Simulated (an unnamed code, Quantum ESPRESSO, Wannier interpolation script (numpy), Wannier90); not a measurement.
# Ni: Hall conductivities by two programs, part 2 of 2

Aim: run one cell of Ni through two programs and see how far the Hall conductivities agree, and at what cost.

unnamed code, and Quantum ESPRESSO with Wannier90; PBE, plane waves, spinors with spin–orbit coupling; Wannier interpolation.

So far. Step 4 (Berry-phase sums): On the meshes from coarse to fine the Hall conductivity along the spin axis at 300 K reads 1751, 1986 and 1887 S/cm. The last step changes it by about 5 %. Step 5 (Self-consistent run, Quantum ESPRESSO): The run ends ferromagnetic, in the typed pattern.

**7. The interface to Wannier90**

Level of this step: PBE plane-wave DFT on spinors with spin-orbit coupling, PseudoDojo norm-conserving fully relativistic potentials; Wannier functions (Quantum ESPRESSO).

Overlaps between neighbouring points give spreads and the position operator; the spin matrices serve the spin current.

Contents of pw2wan.in:

```
&inputpp
  outdir = './tmp', prefix = 'w', seedname = 'w'
  write_mmn = .true., write_amn = .true., write_spn = .true., spn_formatted = .true., write_uHu = .true.
/
```

On the command line:

```console
$ OMP_NUM_THREADS=1 mpirun -n 4 pw2wannier90.x -in pw2wan.in > pw2wannier90.out
```

Output:

```text
[excerpt: banner, timings and solver notes left out]
[banner, memory and clock lines left out]
     Reading nscf_save data
     ./tmp/w.save/
     IMPORTANT: XC functional enforced from input :
     Exchange-correlation= PBE
                           (   1   4   3   4   0   0   0)
     Any further DFT definition will be discarded
     Please, verify this is what you really want
     Reading collected, re-writing distributed wavefunctions
      Spin CASE ( non-collinear )
  Wannier mode is: standalone
  -----------------
  *** Reading nnkp
  -----------------
[...]
0.000000    0.000000    0.000000  0  1  1    1.000000
    0.000000    0.000000    0.000000  1  1  1    1.000000
[... cut ...]
  MMN calculated
  ------------------
  *** Compute  Spin
  ------------------
  Number of local k points =      343
     341     342     343
  SPIN calculated
  ----------------
  *** Compute Orb
  ----------------
  *** Compute  uHu
  Number of local k points =      343
     341     342     343
  uHu calculated
  *** SHC terms are not computed
  ----------------
  *** Write bands
  ----------------
  *** Plot info is not printed
  *** Parity info is not printed
  ------------
  *** Stop pp
  ------------
     Internal routines:
     Internal routines:
```

**8. Wannier90**

The subspace is chosen for smoothness across the zone with the frozen states kept; with no localisation steps the functions are the projections of the trial orbitals on that subspace.

Contents of w.win:

```
num_wann = 18
num_bands = 38
exclude_bands = 1-8
dis_win_max = 59.91
dis_froz_max = 21.5
dis_num_iter = 100
dis_conv_tol = 1e-7
dis_mix_ratio = 0.8
num_iter = 0
conv_tol = 1e-6
conv_window = 4
num_print_cycles = 50
guiding_centres = true
spinors = true
spn_formatted = true
write_u_matrices = true
begin projections
f=0.000000,0.000000,0.000000:s;p;d
end projections
begin unit_cell_cart
ang
 0.00000000 1.76193500 1.76193500
 1.76193500 0.00000000 1.76193500
 1.76193500 1.76193500 0.00000000
end unit_cell_cart
begin atoms_frac
Ni 0.00000000 0.00000000 0.00000000
end atoms_frac
mp_grid = 7 7 7
begin kpoints
 0.0000000000 0.0000000000 0.0000000000
 0.0000000000 0.0000000000 0.1428571429
 0.0000000000 0.0000000000 0.2857142857
 ... (the rest of the uniform mesh)
end kpoints
```

On the command line:

```console
$ OMP_NUM_THREADS=1 mpirun -n 4 wannier90.x w > wannier90.out
```

Output:

```text
[excerpt: banners, tables of k-points and intermediate centres left out]
                                    SYSTEM
                                    ------
                              Lattice Vectors (Ang)
                    a_1     0.000000   1.761935   1.761935
                    a_2     1.761935   0.000000   1.761935
                    a_3     1.761935   1.761935   0.000000
                   Unit Cell Volume:      10.93955  (Ang^3)
                        Reciprocal-Space Vectors (Ang^-1)
                    b_1    -1.783035   1.783035   1.783035
[...]
 All done: wannier90 exiting
```

Numbers from this step:

```
gauge-invariant spread : 10.50 Å²
diagonal spread        : 4.12e-5 Å²
off-diagonal spread    : 9.628 Å²
total spread           : 20.13 Å²
```

Interpolated by postw90 (geninterp) along a path through the zone, the model misses the run's bands near the Fermi energy by 18 meV r.m.s. (183 meV at most).

**9. Sums over the zone**

The same sums are made on Wannier90's model.

A script takes Wannier90's subspace and gauge as they are, with no iterations of its own, and reads the exact spin matrices. Pairs of states closer than 0.02 eV are damped in the spin and orbital sums (the key broadening serves the optics alone). Meshes are rounded to multiples of the Wannier mesh, and the results are averaged over the point group, which imposes its zeros and equalities. Vectors are given as (σ_yz, σ_zx, σ_xy). The axis is that of the majority spin, which the programs print as a positive magnetization (up less down electrons); the magnetic moment of electrons points against their spin, so papers that count along it give the other sign.

Contents of berry.in:

```
seed = w
model = wannier90
reduce_mesh = true
fermi_energy = 18.50483
temperature = 300
threads = 4
electrons = 10
moments = 0.540 0.540 0.000
meshes = 42 42 42  84 84 84  126 126 126
outer_window = 9.16 59.91
frozen_window = 9.16 21.5
broadening = 0.1
plane = -0.0 -0.5 -0.5  0 1 0  0 0 1
plane_points = 61
node_window = 0.2
node_mesh = 14
```

On the command line:

```console
$ python berry.py berry.in
```

Output:

```text
Wannier interpolation of Berry-phase quantities

 bands 38, functions 18, k-points 343 (7 7 7), neighbours 8
 states in the outer window: 22 to 36; frozen: 10 to 12
 subspace: Omega_I = 10.5009 A^2 [...]; least singular value of the projections 2.44e-01; [...]; share on the trial orbitals 0.9724
 total spread 20.1290 A^2
   n      centre (A)                     spread (A^2)
   1    0.0000    0.0000    0.0000     1.8562
   2    0.0000    0.0000    0.0000     1.8562
   3    0.0000    0.0000    0.0000     1.9103
   4    0.0000    0.0000    0.0000     1.9103
   5    0.0000    0.0000    0.0000     1.9103
   6    0.0000    0.0000    0.0000     1.9103
[...]
sums are averaged over 8 operations of the point group (4 with time reversal)
 Fermi level of the model for 10 electrons at 300 K: 18.5202 eV (+15 meV from the typed one)
 model ready after 18 s

 anomalous Hall conductivity at the Fermi level (S/cm)
   mesh            T = 0: yz          zx          xy    |  T: yz          zx          xy       seconds   points summed
   42   42   42       1235.6      1235.6         0.0  |      1229.5      1229.5         0.0      20.2     74088
   84   84   84       1439.4      1439.4         0.0  |      1402.7      1402.7         0.0      25.4     96040
  126  126  126       1434.5      1434.5         0.0  |      1363.1      1363.1         0.0      78.6    296695
 mesh 42 42 42: spin Hall z:xy x:yz y:zx    2179.9    1383.6    1501.5; orbital    1078.6    1015.6     990.1; Nernst   0.716   0.716   0.000
 mesh 84 84 84: spin Hall z:xy x:yz y:zx    2203.9    1415.1    1551.1; orbital    1054.2     997.6     979.2; Nernst   0.922   0.922   0.000
 mesh 126 126 126: spin Hall z:xy x:yz y:zx    2208.1    1409.2    1548.3; orbital    1075.2    1013.2    1012.5; Nernst   0.930   0.930   0.000
 largest part removed by the averaging on the shifted mesh 42 42 42 (noise of model and mesh): ahc 105, shc 46, ohc 132

 at the Fermi level, T = 300 K: states below 10.000, density of states 1.659 /eV a cell
 anomalous Nernst conductivity yz zx xy (A/(m K)):     0.930     0.930     0.000
 plasma energies xx yy zz (eV):    6.663    6.663    6.680
 spin moment of the model (muB):    0.472    0.472    0.000
 orbital moment about the atoms (muB):   0.0406   0.0406   0.0000
 spin Hall conductivity ((hbar/e) S/cm); rows current, columns field
   x         0.0        0.0      362.4
             0.0        0.0     1409.2
          -480.8    -1548.3        0.0
   y         0.0        0.0    -1409.2
             0.0        0.0     -362.4
          1548.3      480.8        0.0
   z       101.5     2208.1        0.0
         -2208.1     -101.5        0.0
             0.0        0.0        0.0
 orbital (atom-centred) Hall conductivity ((hbar/e) S/cm); rows current, columns field
   x         0.0        0.0      -37.2
             0.0        0.0     1013.2
            50.4    -1012.5        0.0
   y         0.0        0.0    -1013.2
             0.0        0.0       37.2
          1012.5      -50.4        0.0
   z       -15.9     1075.2        0.0
         -1075.2       15.9        0.0
             0.0        0.0        0.0
[...]
curvature map on 61 x 61 points: largest |Omega| x y z (A^2)      717.3     1442.3     1442.4

 touching points of neighbouring bands within 0.2 eV: 40 found (9 s; the search isn't exhaustive)
    k (fractional)              lower band  E-EF (eV)  Chern number
  -0.0004  -0.4859   0.0000       11       0.162 line or unresolved
  -0.4860  -0.0004   0.0000       11       0.162 line or unresolved
  -0.4810  -0.4810  -0.4184       10       0.167 line or unresolved
   0.4960  -0.0474   0.4486        8       0.023       -1
  -0.0474   0.4960   0.4486        8       0.023       -1
   0.4456  -0.4853   0.0000        8       0.007 line or unresolved
  -0.4853   0.4456   0.0000        8       0.007 line or unresolved
   0.4074   0.0001   0.0000       11       0.034 line or unresolved
   0.0001   0.4074   0.0000       11       0.034 line or unresolved
  -0.0626  -0.0626   0.4184       10       0.167 line or unresolved
  -0.0001  -0.4315   0.0000       11       0.091 line or unresolved
  -0.4315  -0.0001   0.0000       11       0.091 line or unresolved
  -0.4711  -0.4144   0.0000        8      -0.011 line or unresolved
  -0.4144  -0.4711   0.0000        8      -0.011 line or unresolved
  -0.0034   0.3819   0.3785       10       0.056       +1
   0.3819  -0.0034   0.3785       10       0.056       +1
  -0.3673  -0.0392  -0.4065        9      -0.100       +1
  -0.0392  -0.3673  -0.4065        9      -0.100       +1
  -0.0001  -0.4215   0.0000       11       0.069 line or unresolved
  -0.4215  -0.0001   0.0000       11       0.069 line or unresolved
  -0.0001  -0.4153   0.0000       11       0.055 line or unresolved
  -0.4153  -0.0001   0.0000       11       0.055 line or unresolved
   0.4142   0.0001   0.0000       11       0.052 line or unresolved
   0.0001   0.4142   0.0000       11       0.052 line or unresolved
   0.0075  -0.3853  -0.3778        8      -0.035       -1
  -0.3853   0.0075  -0.3778        8      -0.035       -1
   0.0474  -0.4960  -0.4486        8       0.023       +1
  -0.4960   0.0474  -0.4486        8       0.023       +1
   0.0001   0.4180   0.0000       11       0.061 line or unresolved
   0.4180   0.0001   0.0000       11       0.061 line or unresolved
  -0.0001  -0.4430   0.0000       11       0.114 line or unresolved
  -0.4430  -0.0001   0.0000       11       0.114 line or unresolved
   0.4241   0.0001   0.0000       11       0.075 line or unresolved
   0.0001   0.4241   0.0000       11       0.075 line or unresolved
  -0.0463   0.3578   0.3115       10      -0.106 line or unresolved
   0.3578  -0.0463   0.3115       10      -0.106 line or unresolved
  -0.3532  -0.2627   0.0000       11      -0.032 line or unresolved
  -0.2627  -0.3532   0.0000       11      -0.032 line or unresolved
   0.3729   0.3683   0.0000       11       0.025 line or unresolved
   0.0626   0.0626  -0.4184       10       0.167 line or unresolved

 done after 156 s
```

Wall time 2.6 min (4 threads); peak memory 0.39 GiB; 9.5 min of CPU time.

The model follows the run's bands within 1.5 eV of the Fermi energy to 18 meV r.m.s. and 183 meV at worst, inside the 50 and 400 meV that were set as limits.

On the meshes from coarse to fine the Hall conductivity along the spin axis at 300 K reads 1739, 1984 and 1928 S/cm. The last step changes it by about 3 %.

**10. The two chains compared**

Potentials: norm-conserving in the unnamed code, norm-conserving in Quantum ESPRESSO (the same PseudoDojo files). Cutoffs 1070 and 1129.3 eV, self-consistent meshes 10×10×10 and 10×10×10, smearing 0.05 and 0.05 eV.

| quantity | unnamed code | Quantum ESPRESSO |
| --- | --- | --- |
| Hall conductivity along the spin axis (S/cm) | 1888 | 1928 |
| miss along the path near the Fermi energy, r.m.s. (eV) | 0.01230 | 0.018 |

The runs together, line yz. The anomalous Hall conductivity, yz by shift of the Fermi energy, zero at the neutral filling:

| shift of the Fermi energy (eV) | unnamed code (S/cm) | Quantum ESPRESSO (S/cm) |
| --- | --- | --- |
| -1.50 | -492 | -470 |
| -1.40 | -362 | -343 |
| -1.30 | -420 | -410 |
| -1.20 | -572 | -533 |
| -1.10 | -963 | -933 |
| -1.00 | -1387 | -1389 |
| -0.90 | -1805 | -1787 |
| -0.80 | -1944 | -1865 |
| -0.65 | -1027 | -1016 |
| -0.55 | -424 | -421 |
| -0.45 | -207 | -204 |
| -0.35 | -16.1 | 0.4 |
| -0.25 | 258 | 278 |
| -0.15 | 708 | 736 |
| -0.05 | 1254 | 1336 |
| 0.00 | 1335 | 1363 |
| 0.05 | 1249 | 1221 |
| 0.15 | 987 | 971 |
| 0.25 | 773 | 757 |
| 0.35 | 497 | 484 |
| 0.45 | 250 | 242 |
| 0.55 | 173 | 170 |
| 0.65 | 134 | 133 |
| 0.80 | 98.3 | 97.6 |
| 0.90 | 81.9 | 81.5 |
| 1.00 | 69.4 | 69.2 |
| 1.10 | 59.6 | 59.4 |
| 1.20 | 51.7 | 51.6 |
| 1.30 | 45.3 | 45.2 |
| 1.40 | 40 | 39.9 |
| 1.50 | 35.6 | 35.3 |

**11. By hand**

The volume an atom is 10.94 Å³, and its cube root, d = 2.22 Å, serves as a length scale. One conductance quantum over that length gives (e²/h)/d = 3.874×10⁻⁵ S / 2.22×10⁻⁸ cm = 1745 S/cm. The computed 1928 S/cm is 1.10 of that. For a sample with a resistivity of 50 μΩ cm (σ = 2×10⁴ S/cm, a value assumed for the example) the Hall angle would be 1928/20000 = 9.6 %.

**12. Results**

```yaml
hall_conductivity_along_the_spin_axis_dft: 1888 S/cm
hall_conductivity_along_the_spin_axis_quantum_espresso: 1928 S/cm
```

**Reading.** The Hall conductivities, 1888 and 1928, differ by 2.1 % of the larger, which lies inside the last mesh step of the sums (99), so no difference between the programs is shown. A shift of the Fermi energy by ±0.1 eV moves the largest component of the unnamed-code model between 1004 and 1335 S/cm. Leaving out the off-diagonal position elements (the tight-binding limit) moves the Hall vector by 0.018 %. Over the scan the two curves (yz) lie furthest apart at a shift of -0.05 eV (1254 against 1336), which is 4.2 % of the larger curve's peak. Both models are summed by one script on like meshes, so this tests the states and the Wannier functions, not the sum. The spin operators differ too: projected for the unnamed code, exact for Quantum ESPRESSO. postw90, at 0 K, on coarse meshes and at the typed Fermi energy, gives a Hall vector of (902, 902, -4) S/cm on 35×35×35; sums at 0 K on such meshes scatter widely, and this one lies far from the dense value. The self-consistent runs give net moments of 0.72 and 0.72 μB a cell. No headline spin Hall value is taken, since the listed components don't have their spin along these moments. Only the intrinsic part is computed; wherever there are carriers, scattering adds side-jump and skew parts of either sign. The typed magnetic state was kept.

Computed beside measured (counted along the magnetisation):

| run | computed (S/cm) | measured | ratio |
| --- | --- | --- | --- |
| unnamed code | -1888 | -646 | 2.92 |
| Quantum ESPRESSO | -1928 | -646 | 2.98 |

**Verdict.** The last run gives 2.98 of the measured value, a clear miss. The cited paper computes -2203 S/cm itself, close to the value here, so the miss is not peculiar to this run. The direction of the moments in the measurement isn't matched here. Measured values hold side-jump and skew-scattering parts, disorder and temperature, and differ between samples; the intrinsic part is sensitive to where the functional puts states near the Fermi energy.

[Logs and program files are shortened in this print: banners, set-up blocks, solver, clock and traceback lines can be left out without a mark of their own.]

[Logs are printed without paths, hosts, clocks, repeated set-up lines and the standing remarks that a program may print on its own settings, such as how far it seeks lower states.]

[Hosts, paths, dates, database ids (printed as entryN), source tags and the programs' standing remarks are cut or masked in the printed files.]

[Where a cell is said to come from a database of computed structures, the database is the Materials Project.]

[Lattice constants of own cells that a recipe calls measured were typed without a cited source.]

[This study's Quantum ESPRESSO runs used version 7.5.]
